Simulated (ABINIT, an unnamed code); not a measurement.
# A GW chain in ABINIT: CaO2 (I4/mmm)

How does a plane-wave GW calculation on CaO2 (I4/mmm) run from the first input to the gap?

Program: ABINIT 10.8.3. Level of theory: PBEsol and many-body steps on it, plane waves. Results are calculated unless marked as measured.

Report form: the programs' logs are mostly left out.

## Step 1: Set-up

Symmetry: I4/mmm, No. 139, tetragonal system. Conventional cell: a = 3.280 Å, b = 3.280 Å, c = 6.715 Å, α = 90.00°, β = 90.00°, γ = 90.00°. Nearest to Ca lie 10 O at 2.44 to 2.61 Å. Nearest to O lie 1 O at 1.50 Å and 5 Ca at 2.44 to 2.61 Å. Farther neighbours and most contacts between anions are not listed.

Structure file:

```cif
data_structure
_symmetry_space_group_name_H-M 'P 1'
_symmetry_Int_Tables_number 1
_cell_length_a 4.0808
_cell_length_b 4.0808
_cell_length_c 4.0808
_cell_angle_alpha 132.605
_cell_angle_beta 132.605
_cell_angle_gamma 69.275
_cell_volume 36.13
loop_
_atom_site_label
_atom_site_type_symbol
_atom_site_fract_x
_atom_site_fract_y
_atom_site_fract_z
_atom_site_occupancy
Ca1 Ca 0.50000 0.50000 0.00000 1
O2 O 0.88795 0.88795 0.00000 1
O3 O 0.11205 0.11205 0.00000 1
```

The cell and positions are those that the Materials Project relaxed with its own functionals (PBE, PBE+U or r2SCAN), kept fixed.

## Step 2: Ground state

This step: ABINIT 10.8.3; DFT, PBEsol, plane waves, norm-conserving pseudopotentials.

The ground-state density comes first.

Input file run.abi:

```
acell 3*1.0 Angstrom
rprim 
  -1.640122151100 1.640122151100 3.357568460000
  1.640122151100 -1.640122151100 3.357568460000
  1.640122151100 1.640122151100 -3.357568460000
ntypat 2
znucl 20 8
natom 3
typat 1 2 2
xred 
  0.500000000000 0.500000000000 0.000000000000
  0.887950980000 0.887950980000 0.000000000000
  0.112049020000 0.112049020000 0.000000000000
pp_dirpath "pseudos"
pseudos "Ca.upf, O.upf"
ecut 36
ngkpt 8 8 8
nshiftk 1
shiftk 0 0 0
kptopt 1
chksymbreak 0
nband 16
occopt 1
tolvrs 1e-10
nstep 60
prtwf 0
optforces 0
optstress 0
indata_prefix "in"
outdata_prefix "out"
tmpdata_prefix "tmp"
```

Run with:

```console
> OMP_NUM_THREADS=1 mpirun -n 4 abinit run.abi > log
```

Run time: 27 s. Hardware: 4 MPI ranks of Arm Neoverse V2, shared host; peak memory 0.34 GiB; 1.8 min of CPU time.

Numbers from this step:

```
total energy               : -1950.0706 eV
gap                        : 2.769 eV
k of the valence top       : -0.375, 0.375, 0.375
k of the conduction bottom : -0.375, -0.375, 0.375
least direct gap           : 2.930 eV
```

The gap is indirect, with the least direct gap 0.16 eV higher.

## Step 3: Bands along the symmetry lines

Levels along a band path, at the cheap level, show where the edges lie and whether the meshes to come will hold them.

Input file run.abi:

```
acell 3*1.0 Angstrom
rprim 
  -1.640122151100 1.640122151100 3.357568460000
  1.640122151100 -1.640122151100 3.357568460000
  1.640122151100 1.640122151100 -3.357568460000
ntypat 2
znucl 20 8
natom 3
typat 1 2 2
xred 
  0.500000000000 0.500000000000 0.000000000000
  0.887950980000 0.887950980000 0.000000000000
  0.112049020000 0.112049020000 0.000000000000
pp_dirpath "pseudos"
pseudos "Ca.upf, O.upf"
ecut 36
iscf -2
irdden 1
kptopt 0
nkpt 76
kpt 
  0.00000000 0.00000000 0.00000000
  0.00000000 0.00000000 0.06250000
  0.00000000 0.00000000 0.12500000
  0.00000000 0.00000000 0.18750000
  0.00000000 0.00000000 0.25000000
  0.00000000 0.00000000 0.31250000
  0.00000000 0.00000000 0.37500000
  0.00000000 0.00000000 0.43750000
  0.00000000 0.00000000 0.50000000
  0.03125000 0.03125000 0.46875000
  0.06250000 0.06250000 0.43750000
  0.09375000 0.09375000 0.40625000
  0.12500000 0.12500000 0.37500000
  0.15625000 0.15625000 0.34375000
  0.18750000 0.18750000 0.31250000
  0.21875000 0.21875000 0.28125000
  0.25000000 0.25000000 0.25000000
  0.21875000 0.28125000 0.21875000
  0.18750000 0.31250000 0.18750000
  0.15625000 0.34375000 0.15625000
  0.12500000 0.37500000 0.12500000
  0.09375000 0.40625000 0.09375000
  0.06250000 0.43750000 0.06250000
  0.03125000 0.46875000 0.03125000
  0.00000000 0.50000000 0.00000000
  0.00000000 0.43750000 0.00000000
  0.00000000 0.37500000 0.00000000
  0.00000000 0.31250000 0.00000000
  0.00000000 0.25000000 0.00000000
  0.00000000 0.18750000 0.00000000
  0.00000000 0.12500000 0.00000000
  0.00000000 0.06250000 0.00000000
  0.00000000 0.00000000 0.00000000
  0.06250000 0.06250000 -0.06250000
  0.12500000 0.12500000 -0.12500000
  0.18750000 0.18750000 -0.18750000
  0.25000000 0.25000000 -0.25000000
  0.31250000 0.31250000 -0.31250000
  0.37500000 0.37500000 -0.37500000
  0.43750000 0.43750000 -0.43750000
  0.50000000 0.50000000 -0.50000000
  0.47620680 0.52379320 -0.47620680
  0.45241360 0.54758639 -0.45241360
  0.42862041 0.57137959 -0.42862041
  0.40482721 0.59517279 -0.40482721
  0.38103401 0.61896599 -0.38103401
  0.35724081 0.64275919 -0.35724081
  0.33344762 0.66655238 -0.33344762
  0.30965442 0.69034558 -0.30965442
  -0.30965442 0.30965442 0.30965442
  -0.27094762 0.27094762 0.27094762
  -0.23224081 0.23224081 0.23224081
  -0.19353401 0.19353401 0.19353401
  -0.15482721 0.15482721 0.15482721
  -0.11612041 0.11612041 0.11612041
  -0.07741360 0.07741360 0.07741360
  -0.03870680 0.03870680 0.03870680
  0.00000000 0.00000000 0.00000000
  0.00000000 0.00000000 0.50000000
  -0.01491360 0.01491360 0.50000000
  -0.02982721 0.02982721 0.50000000
  -0.04474082 0.04474082 0.50000000
  -0.05965442 0.05965442 0.50000000
  -0.07456802 0.07456802 0.50000000
  -0.08948163 0.08948163 0.50000000
  -0.10439524 0.10439524 0.50000000
  -0.11930884 0.11930884 0.50000000
  0.50000000 0.50000000 -0.11930884
  0.50000000 0.50000000 -0.16689524
  0.50000000 0.50000000 -0.21448163
  0.50000000 0.50000000 -0.26206803
  0.50000000 0.50000000 -0.30965442
  0.50000000 0.50000000 -0.35724082
  0.50000000 0.50000000 -0.40482721
  0.50000000 0.50000000 -0.45241361
  0.50000000 0.50000000 -0.50000000
istwfk *1
nband 18
nbdbuf 2
tolwfr 1e-08
nstep 40
prtwf 0
prtvol 0
indata_prefix "in"
outdata_prefix "out"
tmpdata_prefix "tmp"
```

Wall time 19 s (4 MPI ranks); peak memory 0.31 GiB; 74 s of CPU time.

Numbers from this step:

| Property | Result |
| --- | --- |
| gap | 2.756 eV |
| k of the valence top | 0.4048, 0.5952, -0.4048 |
| k of the conduction bottom | 0.3125, 0.3125, -0.3125 |
| least direct gap | 2.917 eV |

The gap is 2.756 eV, −0.013 eV from the run before at this level.

The electronic bands at the labelled points (eV, zero at the top of the highest filled band):

```csv
point,band 8,band 9,band 10,band 11,band 12,band 13,band 14,band 15
Γ,-3.43,-3.43,-1.15,-1.15,3.62,4.40,5.57,6.86
halfway,-4.71,-3.76,-2.00,-0.46,4.23,6.01,6.68,6.83
X,-4.74,-3.87,-2.72,-0.70,3.94,7.12,7.44,7.61
halfway,-4.67,-4.12,-2.32,-0.96,3.54,7.12,7.59,7.61
P,-4.45,-4.45,-1.60,-1.60,3.20,7.12,7.56,7.56
halfway,-4.91,-4.40,-1.29,-1.02,3.11,6.68,7.23,7.28
N,-5.40,-4.44,-0.93,-0.24,3.00,5.69,6.45,6.93
halfway,-4.43,-3.97,-1.12,-0.71,3.68,4.85,6.66,7.10
Γ,-3.43,-3.43,-1.15,-1.15,3.62,4.40,5.57,6.86
halfway,-3.70,-3.70,-0.55,-0.55,2.92,3.29,5.90,7.05
M,-3.88,-3.88,-0.01,-0.01,2.92,3.00,6.16,7.13
halfway,-4.34,-4.09,-0.32,0.00,3.19,3.90,6.58,6.84
S,-4.82,-4.41,-0.89,-0.08,3.71,5.80,5.94,6.81
jump to S0,-4.82,-4.41,-0.89,-0.08,3.71,5.80,5.94,6.81
halfway,-4.60,-4.09,-1.32,-0.71,4.22,5.43,6.63,6.86
Γ,-3.43,-3.43,-1.15,-1.15,3.62,4.40,5.57,6.86
jump to X,-4.74,-3.87,-2.72,-0.70,3.94,7.12,7.44,7.61
halfway,-4.72,-3.98,-2.59,-0.68,3.91,7.20,7.42,7.49
R,-4.68,-4.24,-2.24,-0.61,3.84,7.17,7.27,7.45
jump to G,-4.68,-4.24,-2.24,-0.61,3.84,7.17,7.27,7.45
halfway,-4.50,-4.28,-0.58,-0.23,3.39,4.70,6.46,6.77
M,-3.88,-3.88,-0.01,-0.01,2.92,3.00,6.16,7.13
```

## Step 4: Empty states on the mesh, 4×4×4 mesh, 77 bands

The sums over transitions need many empty states on a uniform mesh; this step solves for them.

Input file run.abi:

```
acell 3*1.0 Angstrom
rprim 
  -1.640122151100 1.640122151100 3.357568460000
  1.640122151100 -1.640122151100 3.357568460000
  1.640122151100 1.640122151100 -3.357568460000
ntypat 2
znucl 20 8
natom 3
typat 1 2 2
xred 
  0.500000000000 0.500000000000 0.000000000000
  0.887950980000 0.887950980000 0.000000000000
  0.112049020000 0.112049020000 0.000000000000
pp_dirpath "pseudos"
pseudos "Ca.upf, O.upf"
ecut 36
ngkpt 4 4 4
nshiftk 1
shiftk 0 0 0
kptopt 1
chksymbreak 0
irdden 1
istwfk *1
nband 77
prtvol 0
optdriver 6
gwr_task "HDIAGO"
paral_kgb 0
occopt 1
indata_prefix "in"
outdata_prefix "out"
tmpdata_prefix "tmp"
```

The job ended after 46 s (4 MPI ranks; peak memory 1.6 GiB; 3.1 min of CPU time).

This step gave:

| Property | Result |
| --- | --- |
| gap | 2.935 eV |
| k of the valence top | 0.5, 0.5, 0.5 |
| k of the conduction bottom | -0.25, -0.25, 0.25 |
| least direct gap | 2.936 eV |
| k points computed | 13 |
| lowest point of the top converged band, above the valence top | 66.9333 eV |

On this mesh the gap is 2.935 eV. The earlier step found 2.769 eV, so this mesh misses an edge.

## Step 5: Screening, 4×4×4 mesh, 69 bands, screening to 176.9 eV

The RPA dielectric matrix is built and inverted for each q.

This step: RPA screening on PBEsol, plane waves, norm-conserving pseudopotentials.

run.abi: that of step 4 with these lines changed.

```diff
@@ -21,10 +21,11 @@
 chksymbreak 0
-irdden 1
 istwfk *1
-nband 77
-prtvol 0
-optdriver 6
-gwr_task "HDIAGO"
-paral_kgb 0
 occopt 1
+irdwfk 1
+optdriver 3
+nband 69
+ecuteps 6.5
+inclvkb 2
+awtr 1
+symchi 1
 indata_prefix "in"
```

Wall time 79 s (4 MPI ranks); peak memory 2.3 GiB.

This step gave:

```
ε∞ with local fields, on this mesh, along the program's q direction : 3.335
the same without local fields                                       : 3.636
plasma frequency                                                    : 28.98 eV
plane waves in the screening matrix                                 : 195
```

Local fields lower ε∞ by 8 %. On a Γ-centred mesh this coarse the value itself is usually too large, while a short band sum pulls it down.

## Step 6: Self-energy, 4×4×4 mesh, 69 bands, screening to 176.9 eV

The self-energy is evaluated for the states that the input lists, and the levels follow from it, in one-shot runs by the linearised quasiparticle equation.

This step: G0W0 on PBEsol, plane waves, norm-conserving pseudopotentials.

run.abi: that of step 5 with these lines changed.

```diff
@@ -24,8 +24,19 @@
 irdwfk 1
-optdriver 3
+optdriver 4
 nband 69
+gwcalctyp 0
+ecutsigx 36
+symsigma 1
+nkptgw 3
+kptgw 
+  0.5000000000 0.5000000000 0.5000000000
+  -0.2500000000 -0.2500000000 0.2500000000
+  0.0000000000 0.0000000000 0.0000000000
+bdgw 
+  10 13
+  10 13
+  10 13
 ecuteps 6.5
-inclvkb 2
-awtr 1
-symchi 1
+irdscr 1
+ppmodel 1
 indata_prefix "in"
```

The job ended after 34 s (4 MPI ranks; peak memory 8 GiB).

Numbers from this step:

```yaml
g0w0_gap_on_the_points_computed: 5.721 eV
starting_gap_on_the_mesh: 2.935 eV
k_of_the_valence_top: 0.5, 0.5, 0.5
k_of_the_conduction_bottom: 0.5, 0.5, 0.5
z_at_the_valence_top: 0.794
z_at_the_conduction_bottom: 0.804
least_direct_g0w0_gap_on_the_computed_points: 5.721 eV
```

The gap on the mesh goes from 2.93 eV to 5.72 eV, a correction of +2.79 eV. The start differs from the 2.77 eV found before because the two sample other k points.

Limits: finite bands, cutoff and mesh; coarse k mesh. v1 is the top filled band, c1 the lowest empty one. Levels before and after the correction, in eV, zero at the valence-band top of each column:

```csv
,conduction bottom,valence top
Kohn-Sham,2.93,0.00
G0W0,5.72,0.00
```

```csv
,level,energy (eV)
Kohn-Sham,(0.5 0.5 0.5) v2-v1,0.000
Kohn-Sham,(0.5 0.5 0.5) c1,2.936
Kohn-Sham,(0.5 0.5 0.5) c2,3.017
G0W0,(0.5 0.5 0.5) v2-v1,0.000
G0W0,(0.5 0.5 0.5) c1,5.721
G0W0,(0.5 0.5 0.5) c2,5.745
```

## Step 7: Where the time went

Times are wall times on 4 MPI ranks of Arm Neoverse V2, shared host, good to a factor of about two.

```csv
step,time,share,memory (GiB)
ground state,27 s,13 %,0.34
bands along the symmetry lines,19 s,9 %,0.31
empty states on the mesh,46 s,23 %,1.6
screening,79 s,39 %,2.3
self-energy,34 s,17 %,8.0
```

## Step 8: What came out

- PBEsol gap: 2.76 eV, indirect
- G0W0 gap on the mesh: 5.72 eV
- G0W0 gap over the zone (rigid shift): 5.54 eV
- GW settings: 4×4×4 mesh, 69 bands, screening to 176.9 eV, Godby-Needs plasmon pole
- known limits: not at the basis limit; coarse k mesh

**Reading.** G0W0 moves the gap on the mesh from 2.93 eV to 5.72 eV (+2.79 eV), with Z of 0.79 and 0.80 at the edges. The mesh misses the band edges by 0.18 eV in all; a rigid shift gives 5.54 eV for the zone. Local fields lower the RPA ε∞ on this mesh from 3.64 to 3.34; a Γ-centred mesh this coarse tends to raise both, most where the direct gap is narrow, while a short band sum lowers them. Only 3 of the mesh's irreducible points were corrected, so a valley elsewhere could overtake. The dearest step here is «screening». Bands and cutoff are finite, so the gap is not at the basis limit. The miss can reach some tenths of an eV and take either sign; the mesh is an error of its own. In the G0W0 run levels were corrected at 3 k points alone, so a gap called «on the mesh» is the least over those, and an edge elsewhere would be missed. A denser mesh or path gives a starting gap of 2.76 eV: the GW mesh misses a band edge, so its gaps are not the fundamental one. The 4×4×4 mesh is coarse for this cell, which bears on the long-range parts of exchange and screening.

[Paths, hosts, dates, memory and timing lines, banners, echoed tables and standing remarks are left out of the program output.]

[Logs are printed without paths, hosts, clocks, repeated set-up lines and the standing remarks that a program may print on its own settings, such as how far it seeks lower states.]

[Runs of the session that timed out or met a known fault of the program may be left out.]

[Hosts, paths, dates, database ids (printed as entryN), source tags and the programs' standing remarks are cut or masked in the printed files.]

[G0W0 gaps are taken among the corrected bands and points alone; a level outside them can change the order at an edge.]

[Where the unnamed code stands beside ABINIT at settings called matched, ABINIT's density can come from a denser mesh and the files from another edition; pairs whose starting gaps differed by over 0.03 eV were left out, so agreement reads better than it is.]
